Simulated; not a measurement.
## Monolayer T-MgI2: surface electronic structure

How far below the vacuum do the levels of monolayer T-MgI2 lie, and where along the normal do they sit?

Method: DFT, PBEsol, plane-wave PAW, default files, scalar-relativistic, in the first sound run; inputs show where later runs differ.

The database entry behind the starting cell has ideal inner coordinates that were not refined, so it need not match the best structure at ambient conditions.

### Step 1. The structure

Symmetry: P-3m1, No. 164, trigonal system. Conventional cell: a = 4.140 Å, b = 4.140 Å, c = 6.880 Å, α = 90.00°, β = 90.00°, γ = 120.00°. Nearest to I lie 3 Mg at 2.94 Å. Mg has 6 I at 2.94 Å nearest. Farther neighbours and most contacts between anions are not listed.

### Step 2. The crystal that the slab is cut from

The crystal itself, as given and without relaxation, is the reference for what the surface changes.

input.yaml

```yaml
crystal:
  lattice:
    - [4.14, 0.0, 0.0]
    - [-2.07, 3.5853451717, 0.0]
    - [0.0, 0.0, 6.88]
  atoms:
    - { symbol: I, position: [0.6666666667, 0.3333333333, 0.75] }
    - { symbol: I, position: [0.3333333333, 0.6666666667, 0.25] }
    - { symbol: Mg, position: [0.0, 0.0, 0.0] }
kpoints:
  mp_grid: { grid: [12, 12, 4] }
scf:
  occupations: { method: fermi_dirac, width: 0.02 }
  n_extra_bands: 12
hamiltonian:
  xc: pbesol
  pseudopotentials: { kind: paw }
output:
  forces: true
  stress: true
  efg: { contact_densities: true }
  dos:
    projected: true
    de: 0.05
    e_range: [-30, 12]
    nscf_kmesh: { grid: [12, 12, 6] }
```

Command:

```console
dft run input.yaml --threads 2 --pin off --max-ram 4096MiB --backend cpu --events-out ev --progress --plain --runs-dir out
```

Numbers of over 12 decimals in the logs are rounded to 6 here.

What it wrote:

```text
scf.n_extra_bands = 12 over 22 filled bands (N_el = 44.0): the run solves 34 bands
I: output.efg is read without spin–orbit coupling, which moves field gradients at and beside such atoms by some per cent and up to a factor of two; PAW files take it under magnetization.noncollinear and magnetization.spin_orbit
Engine: dft, aarch64-unknown-linux-gnu
Pseudopotentials: kind: paw
Pseudopotential: I, paw, valence charge 17, recommended cutoff 420 eV (normal), I.paw
Pseudopotential: Mg, paw, valence charge 10, recommended cutoff 420 eV (normal), Mg.paw
Functional definition: PBEsol
  exchange = pbesol_x
  correlation = pbesol_c
Crystal: 3 atoms, lattice volume = 102.122 Å³
Basis set: ecut = 420 eV, 1979 PW (Γ), exchange–correlation on 60×60×96 points (8 copies of the dense FFT grid, shifted against one another)
Bands: 34, of which v1, the nominal top of the filled ones, is band 22 counted from 1 (21 counted from 0)
Symmetry: 12 space group operations
Space group: P-3m1 (ITA 164), of the structure as read, at distance tolerance 4.7e-5 Å
k-points: 69 of 576
Non-local potential: I, projectors of the file, l = 0: 2, l = 1: 2, l = 2: 2, l = 3: 2
Non-local potential: Mg, projectors of the file, l = 0: 3, l = 1: 2, l = 2: 1
PAW form: soft (Blöchl's): semilocal exchange-correlation on the pseudo side does not see the compensation charge
PAW frozen core: I, regenerated for the run's functional, and the local potential with it (the file was generated under x = pbe(κ = 0.804, μ = 0.219515), c = pbe(β = 0.066725))
PAW frozen core: Mg, regenerated for the run's functional, and the local potential with it (the file was generated under x = pbe(κ = 0.804, μ = 0.219515), c = pbe(β = 0.066725))
PAW one-centre angular grid: I, 590 points (default); XC on 64 Gauss nodes
PAW one-centre angular grid: Mg, 110 points (default); XC on 64 Gauss nodes
Initial density: superposition of atomic densities (neutral atoms: chi_scale 0, normalization atom), corrected by the library's trained network
Initial wavefunctions: pseudopotential atomic-orbital guess
Functional: x = pbesol(κ = 0.804, μ = 0.123457), c = pbesol(β = 0.046)
SCF iter   1: F=—  HF=-16779.811231 eV  |F-HF|=—  |Δ(HF+E_count)|=         —  Δρ=1.96e-3  dr2=2.63e-3  ethr=1.77e-3  ⟨swp⟩=7.7  Hψ=12588  notcnv=0  defer=98
preconditioner: auto → Resta (q_TF=auto, 2.371 Å⁻¹)  ε∞=2.3  [insulator: Δε(μ)=3.421 eV  Ē_g=12.673 eV  σ=0.020 eV  W_gap=1.00  n_scr=22 (ndim 8)  ℏωp=14.7 eV  f_vac=0.077  D(μ)=0.00/eV (n_scr^D=0)  ε∞_Penn≈2.3]
SCF iter   2: F=—  HF=-16779.809490 eV  |F-HF|=—  |Δ(HF+E_count)|=   1.74e-3  Δρ=1.13e-3  dr2=1.31e-3  ethr=5.97e-6  ⟨swp⟩=2.1  Hψ=4056  notcnv=0  defer=368
SCF iter   3: F=—  HF=-16779.809808 eV  |F-HF|=—  |Δ(HF+E_count)|=   3.18e-4  Δρ=5.94e-4  dr2=8.56e-4  ethr=2.98e-6  ⟨swp⟩=2.0  Hψ=3877  notcnv=0  defer=368
SCF iter   4: F=—  HF=-16779.809437 eV  |F-HF|=—  |Δ(HF+E_count)|=   3.71e-4  Δρ=2.09e-4  dr2=7.27e-5  ethr=1.95e-6  ⟨swp⟩=3.0  Hψ=3528  notcnv=0  defer=368
SCF iter   5: F=—  HF=-16779.809405 eV  |F-HF|=—  |Δ(HF+E_count)|=   3.21e-5  Δρ=6.27e-5  dr2=5.60e-6  ethr=1.65e-7  ⟨swp⟩=2.0  Hψ=3422  notcnv=0  defer=368
SCF iter   6: F=—  HF=-16779.809404 eV  |F-HF|=—  |Δ(HF+E_count)|=   1.50e-6  Δρ=2.49e-5  dr2=1.40e-6  ethr=1.27e-8  ⟨swp⟩=3.0  Hψ=3284  notcnv=0  defer=368
SCF iter   7: F=-16779.809403 eV  HF=-16779.809403 eV  |F-HF|=7.66e-9  |Δ(HF+E_count)|=   5.35e-7  Δρ=3.22e-6  dr2=2.26e-8  ethr=2.27e-10  ⟨swp⟩=9.6  Hψ=13252  notcnv=0
SCF 1 converged in 7 iterations: F = -16779.809403 eV  dr2 = 2.26e-8
  greatest PAW one-centre occupation: 1.000 electrons in one spin orbital (limit 2), on the Mg atom at site 2 (counted from 0), in its partial waves of l = 0
NSCF: frozen V_eff on 100 k-points
SCF converged after 7 iterations
Free energy (F): -16779.809403 eV
Harris-Foulkes:  -16779.809403 eV  (|F-HF|=7.66e-9)
Internal energy: -16779.809403 eV  (E = F + TS)
E sigma→0 (E₀):  -16779.809403 eV
Fermi energy:    6.585572 eV
--- Per-component energies (eV) ---
  E_band       = -1123.497089
  E_kinetic    = 454.104290
  E_local      = -5736.505915  (includes V_loc(G=0)·N_el)
  E_nonlocal   = -81.246058
  E_hartree    = 2698.468702
  E_xc         = -282.725298
  E_vxc        = -293.700170  (∫ρ·V_xc dr)
  E_paw        = -9755.535521  (= ΣΔE_a)
  E_vpaw       = -863.084061  (= ΣTr[D̂ρ^β])
  E_aug_tail   = 0.000030  (compensation charges beyond the density's cutoff)
  E_ewald      = -4077.252780
  E_core_change = 0.883146  (= ΣΔE_core)
  E_smearing   = -0.000000  (= −TS)
  E_closure    = -0.000000  (closes the sum)
  Σ components = -16779.809403   (vs F -16779.809403, Δ=0.00e0)
--- Forces (eV/Å), atoms counted from 1 ---
  atom   1  I      0.00000000    -0.00000000     0.29458779
  atom   2  I     -0.00000000     0.00000000    -0.29458779
  atom   3  Mg     0.00000000    -0.00000000     0.00000000
  max |Σ_I F_I| component: 5.26e-31 eV/Å
--- Stress (GPa, compression-positive) ---
       -0.665776       0.000000       0.000000
        0.000000      -0.665776       0.000000
        0.000000       0.000000      -1.111508
  P = ⅓ Tr σ = -0.8144 GPa (-8.144 kbar)
--- PAW observables at the nuclei: V_zz in 10²¹ V/m², potentials from the cell's mean, atoms counted from 1 ---
  atom   1  I  V_zz =    -1.667746   η = 0.0000   by run symmetry: allowed
            electrostatic potential = -8886.603892 V   contact ρ = 1601680.093886 e/Å³
  atom   2  I  V_zz =    -1.667746   η = 0.0000   by run symmetry: allowed
            electrostatic potential = -8886.603892 V   contact ρ = 1601680.093886 e/Å³
  atom   3  Mg V_zz =    -0.062155   η = 0.0000   by run symmetry: allowed
            electrostatic potential = -1099.526591 V   contact ρ = 7762.366027 e/Å³
--- Band table (eV; the first three rows and the last of 69) ---
  k-point 0: bands = [... 18 lower, 4.5008, 4.8456, 4.8698, 4.8698, 8.3880, 9.6087, 11.6442, 11.6442, ... 8 higher]
  k-point 1: bands = [... 18 lower, 4.5472, 4.5472, 4.8213, 4.8213, 8.9687, 9.6586, 11.5357, 11.5357, ... 8 higher]
  k-point 2: bands = [... 18 lower, 4.6241, 4.6241, 4.7423, 4.7423, 9.4944, 9.6738, 11.4461, 11.4461, ... 8 higher]
  k-point 68: bands = [... 18 lower, 2.1090, 2.6054, 4.3113, 4.3113, 9.5414, 10.3749, 10.3749, 11.9857, ... 8 higher]
```

Wall time 14 s (2 threads of Arm Neoverse V2, shared host); peak memory 0.51 GiB; 27 s of CPU time.

In the SCF lines HF is the Harris–Foulkes energy and dr2 the Hartree energy of the density residual, in eV; the loop may stop once dr2 is under the threshold and the program's other checks hold. Hψ counts applications of the Hamiltonian.

This step gave:

| Quantity | Value |
| --- | --- |
| free energy | -16779.8094 eV |
| Fermi energy | 6.586 eV |
| symmetry operations | 12 |
| pressure | -0.8144 GPa |
| gap on the k-mesh | 3.436 eV |
| zero of energy | valence-band maximum |
| share of occupied states in no projected shell | 0.0146 of the occupied states in the window |

The DOS has structure finer than the step of the table below, so its rows give means over 1 eV, whole bins alone (the curve runs from -13.6 to 10.5 eV). Peaks (eV: height): total -11.2: 9.73, -3.3: 4.63, -0.6: 8.19, 6.8: 5.47; I 5p -3.3: 3.41, -0.6: 8.06; I 5s -11.2: 9.63; Mg 3s -11.9: 0.228, -3.3: 1.08, 4.3: 1.09; Mg 3p* 6.3: 3.70, 6.8: 5.27, 7.2: 4.66, 8.9: 3.75.

* holds the states left over by the projection beside any projected weight of its own. Table of DOS by E, zero at the valence-band maximum; means over each step; values in states/eV/cell:

| E (eV) | total | I 5p | I 5s | Mg 3s | Mg 3p* |
| --- | --- | --- | --- | --- | --- |
| -13 | 0 | 0 | 0 | 0 | 0 |
| -12 | 1.00 | 0.0100 | 0.888 | 0.103 | 7.6e-4 |
| -11 | 3.00 | 0.0183 | 2.94 | 0.0365 | 0.00464 |
| -10 | 0 | 0 | 0 | 0 | 0 |
| -9 | 0 | 0 | 0 | 0 | 0 |
| -8 | 0 | 0 | 0 | 0 | 0 |
| -7 | 0 | 0 | 0 | 0 | 0 |
| -6 | 0 | 0 | 0 | 0 | 0 |
| -5 | 0 | 0 | 0 | 0 | 0 |
| -4 | 0.206 | 0.156 | 0.00298 | 0.0461 | 0.00115 |
| -3 | 2.99 | 2.47 | 0.0723 | 0.403 | 0.0410 |
| -2 | 2.48 | 2.37 | 0.0112 | 0.0310 | 0.0673 |
| -1 | 4.76 | 4.63 | 0.0109 | 0.0237 | 0.0977 |
| 0 | 1.57 | 1.55 | 0.00141 | 0.00149 | 0.0207 |
| 1 | 0 | 0 | 0 | 0 | 0 |
| 2 | 0 | 0 | 0 | 0 | 0 |
| 3 | 0.0272 | 0.00596 | 4.0e-4 | 0.0163 | 0.00457 |
| 4 | 1.61 | 0.391 | 0.0354 | 0.851 | 0.336 |
| 5 | 1.29 | 0.113 | 0.0220 | 0.213 | 0.944 |
| 6 | 3.00 | 0.0863 | 0.00635 | 0.0785 | 2.83 |
| 7 | 3.74 | 0.0934 | 0.00307 | 0.0529 | 3.59 |
| 8 | 1.93 | 0.0264 | 0.00145 | 0.0250 | 1.88 |
| 9 | 2.78 | 0.0213 | 0.00157 | 0.0369 | 2.72 |
| 10 | 2.47 | 0.0143 | 8.9e-4 | 0.0262 | 2.43 |

This run's widths, added to any smearing of the DOS itself: Gaussian 0.6 eV, Lorentzian 0.1 eV plus 0.03 an eV of depth. Table of intensity by binding energy, zero at the valence-band maximum; values in % of the maximum within 13 eV:

| binding energy (eV) | 21.2 eV | 150 eV | 1486.7 eV | 2984.3 eV | 8047.8 eV |
| --- | --- | --- | --- | --- | --- |
| -1 | 1.23 | 0.856 | 1.28 | 1.29 | 0.900 |
| 0 | 30.1 | 19.1 | 30.1 | 30.1 | 20.5 |
| 1 | 88.3 | 56.5 | 88.5 | 88.5 | 60.3 |
| 2 | 50.4 | 33.1 | 50.8 | 50.8 | 34.7 |
| 3 | 47.3 | 37.9 | 50.5 | 50.2 | 34.8 |
| 4 | 5.75 | 5.06 | 6.30 | 6.25 | 4.35 |
| 5 | 0.796 | 0.837 | 1.02 | 1.04 | 0.794 |
| 6 | 0.377 | 0.598 | 0.653 | 0.687 | 0.584 |
| 7 | 0.227 | 0.647 | 0.631 | 0.684 | 0.640 |
| 8 | 0.153 | 0.926 | 0.830 | 0.921 | 0.921 |
| 9 | 0.111 | 1.76 | 1.50 | 1.69 | 1.76 |
| 10 | 0.0843 | 5.64 | 4.70 | 5.33 | 5.64 |
| 11 | - | 70.0 | 58.0 | 65.9 | 70.2 |
| 12 | - | 37.8 | 30.8 | 34.9 | 37.1 |
| 13 | - | 4.07 | 3.35 | 3.80 | 4.02 |

Maxima picked by a test of local sharpness, so broad peaks and shoulders can be missing; peaks within 0.45 eV of a curve's cut are left out. Valence peaks, by row:

| photon energy (eV) | binding energy (eV) | height (% of the maximum within 13 eV) | main shell | its share (%) |
| --- | --- | --- | --- | --- |
| 21.2 | 2.992 | 47.49 | I 5p | 98.98 |
| 21.2 | 0.692 | 100 | I 5p | 99.95 |
| 150 | 11.34 | 100 | I 5s | 98.27 |
| 150 | 3.092 | 38.58 | I 5p | 74.5 |
| 150 | 0.692 | 63.48 | I 5p | 97.92 |
| 1487 | 11.34 | 82.6 | I 5s | 98.89 |
| 1487 | 2.992 | 50.65 | I 5p | 92.46 |
| 1487 | 0.692 | 100 | I 5p | 99.57 |
| 2984 | 11.34 | 93.89 | I 5s | 99.15 |
| 2984 | 2.992 | 50.4 | I 5p | 92.92 |
| 2984 | 0.692 | 100 | I 5p | 99.57 |
| 8048 | 11.34 | 100 | I 5s | 99.51 |
| 8048 | 2.992 | 34.92 | I 5p | 91.19 |
| 8048 | 0.692 | 68.11 | I 5p | 99.4 |

Recipe: projected DOS times atomic cross section and asymmetry factor (unpolarised light, 90° from the beam), occupied states only, Fermi edge at 300 K, a Lorentzian width of 0.1 eV growing by 0.03 eV per eV of binding energy, and a resolution of 0.6 eV. Curves are cut 10 eV under the photon energy, above any shell that the free atom's threshold puts out of reach, or at the lower edge of the window: 10.2 eV at 21.2 eV, 13.6 eV at 150 eV, 13.6 eV at 1486.7 eV, 13.6 eV at 2984.3 eV and 13.6 eV at 8047.8 eV. Matrix elements of the solid and inelastic losses aren't modelled, nor non-dipole terms, which matter above 3 keV.

Share of each shell in the spectrum's area (%), by photon energy:

| shell | 21.2 eV | 150 eV | 1486.7 eV | 2984.3 eV | 8047.8 eV |
| --- | --- | --- | --- | --- | --- |
| I 5s | 0.0 | 45.1 | 31.4 | 34.4 | 45.3 |
| I 5p | 99.7 | 50.4 | 67.6 | 64.9 | 54.3 |
| Mg 3s | 0.3 | 3.9 | 1.0 | 0.7 | 0.4 |

[end of part 1 of 4]

[Logs are printed without paths, hosts, clocks, repeated set-up lines and the standing remarks that a program may print on its own settings, such as how far it seeks lower states.]

[Hosts, paths, dates, database ids (printed as entryN), source tags and the programs' standing remarks are cut or masked in the printed files.]

[Maps of the electrostatic potential energy from the program leave out the sawtooth potential of an applied field or a dipole correction, so their vacuum need not be flat; work functions include it.]
